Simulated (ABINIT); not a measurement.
Planning a run of ABINIT 10.8.3 on TlSe (I4/mcm). The input:

```
acell 3*1.0 Angstrom
rprim 
  -4.010000000000 4.010000000000 3.485500000000
  4.010000000000 -4.010000000000 3.485500000000
  4.010000000000 4.010000000000 -3.485500000000
ntypat 2
znucl 81 34
natom 8
typat 1 1 1 1 2 2 2 2
xred 
  0.250000000000 0.250000000000 0.000000000000
  0.750000000000 0.750000000000 0.000000000000
  0.750000000000 0.250000000000 0.500000000000
  0.250000000000 0.750000000000 0.500000000000
  0.678400000000 0.178400000000 0.856800000000
  0.178400000000 0.321600000000 0.500000000000
  0.321600000000 0.821600000000 0.143200000000
  0.821600000000 0.678400000000 0.500000000000
pp_dirpath "pseudos"
pseudos "Tl.upf, Se.upf"
ecut 48
ngkpt 2 2 2
nshiftk 1
shiftk 0 0 0
kptopt 1
chksymbreak 0
istwfk *1
occopt 1
irdwfk 1
optdriver 4
nband 238
gwcalctyp 10
ecutsigx 48
symsigma 1
nkptgw 4
kptgw 
  0.0000000000 0.0000000000 0.0000000000
  0.5000000000 0.0000000000 0.0000000000
  0.5000000000 0.5000000000 0.0000000000
  0.5000000000 0.5000000000 0.5000000000
bdgw 
  77 100
  77 100
  77 100
  77 100
ecuteps 3.9
irdscr 1
ppmodel 1
irdqps 1
indata_prefix "in"
outdata_prefix "out"
tmpdata_prefix "tmp"
```

```sh
OMP_NUM_THREADS=1 mpirun -n 16 abinit run.abi > log
```

Question: Estimate wall time and host memory on 16 MPI ranks of Arm Neoverse V2, shared host.

It took 1.9 min; on shared hardware allow 57 s to 3.8 min. Peak host memory was 18 GiB.

[Paths, hosts, dates, memory and timing lines, banners, echoed tables and standing remarks are left out of the program output.]

[Logs are printed without paths, hosts, clocks, repeated set-up lines and the standing remarks that a program may print on its own settings, such as how far it seeks lower states.]

[Runs of the session that timed out or met a known fault of the program may be left out.]

[Hosts, paths, dates, database ids (printed as entryN), source tags and the programs' standing remarks are cut or masked in the printed files.]

[G0W0 gaps are taken among the corrected bands and points alone; a level outside them can change the order at an edge.]

[Where the unnamed code stands beside ABINIT at settings called matched, ABINIT's density can come from a denser mesh and the files from another edition; pairs whose starting gaps differed by over 0.03 eV were left out, so agreement reads better than it is.]
